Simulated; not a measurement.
In doubt: masses and optical values from hybrid runs of this build are listed as unsure (in some of the runs), which bears on the screening that GW takes from such a start.

System: SiC (Moissanite).

The structure is hexagonal, space group P6_3mc (No. 186). The conventional cell has a = 3.081 Å, b = 3.081 Å, c = 15.125 Å, α = 90.00°, β = 90.00°, γ = 120.00°. Nearest to Si lie 4 C at 1.88 to 1.90 Å. Si has 4 C at 1.89 Å nearest. C has 4 Si at 1.88 to 1.89 Å nearest. C has 4 Si at 1.89 Å nearest. C has 4 Si at 1.89 to 1.90 Å nearest. Farther neighbours are not listed.

```cif
data_structure
_symmetry_space_group_name_H-M 'P 1'
_symmetry_Int_Tables_number 1
_cell_length_a 3.0810
_cell_length_b 3.0810
_cell_length_c 15.1248
_cell_angle_alpha 90.000
_cell_angle_beta 90.000
_cell_angle_gamma 120.000
_cell_volume 124.34
loop_
_atom_site_label
_atom_site_type_symbol
_atom_site_fract_x
_atom_site_fract_y
_atom_site_fract_z
_atom_site_occupancy
Si1 Si 0.00000 0.00000 0.00000 1
Si2 Si 0.00000 0.00000 0.50000 1
Si3 Si 0.33333 0.66667 0.16640 1
Si4 Si 0.66667 0.33333 0.66640 1
Si5 Si 0.66667 0.33333 0.33290 1
Si6 Si 0.33333 0.66667 0.83290 1
C7 C 0.33333 0.66667 0.04120 1
C8 C 0.66667 0.33333 0.54120 1
C9 C 0.66667 0.33333 0.20800 1
C10 C 0.33333 0.66667 0.70800 1
C11 C 0.00000 0.00000 0.37460 1
C12 C 0.00000 0.00000 0.87460 1
```

The cell and positions come from the Crystallography Open Database and are kept as given unless a step says otherwise. PAW set soft_2, made with PBE.

Gaps computed with an electronic-structure code without a self-energy: HSE06 2.90 eV, r2SCAN 2.38 eV and PBE0 3.63 eV.

Question: Estimate the G0W0@HSE06 gap with 6×6×2 mesh, 265 empty bands, screening to 96 eV, default PAW files.

About 3.09 eV: on its mesh the run moves the gap from 2.90 eV by +0.19 eV. Among the scalar-relativistic levels given, HSE06 is nearest (−0.19 eV). Bands and cutoff are finite, so the gap is not at the basis limit. The miss can reach some tenths of an eV and take either sign; the mesh is an error of its own.

Wall times in the study that this comes from, which may hold more runs than are used here (SiC, 12 atoms), all on 1 × NVIDIA H100 80GB HBM3 (shared by up to 6 runs) with 3 threads of AMD EPYC 7R13 (Zen 3), shared host:

| run | level | k-mesh | cutoff | empty bands | screening cutoff | frequencies | wall time |
| --- | --- | --- | --- | --- | --- | --- | --- |
| SCF and bands | HSE06 | 6×6×2 | 420 eV | – | – | – | 29 s |
| SCF and bands | r2SCAN | 12×12×2 | 500 eV | – | – | – | 7.2 s |
| G0W0 | HSE06 | 6×6×2 | 420 eV | 265 | 96 eV | contour deformation | 65 s |
| SCF and bands | PBE0 | 6×6×2 | 420 eV | – | – | – | 32 s |

[Paths, hosts, dates, memory and timing lines, banners, echoed tables and standing remarks are left out of the program output.]

[Logs are printed without paths, hosts, clocks, repeated set-up lines and the standing remarks that a program may print on its own settings, such as how far it seeks lower states.]

[Runs of the session that timed out or met a known fault of the program may be left out.]

[Cells called generated may have been cut or substituted from an entry of the Crystallography Open Database or the Materials Project.]

[Hosts, paths, dates, database ids (printed as entryN), source tags and the programs' standing remarks are cut or masked in the printed files.]
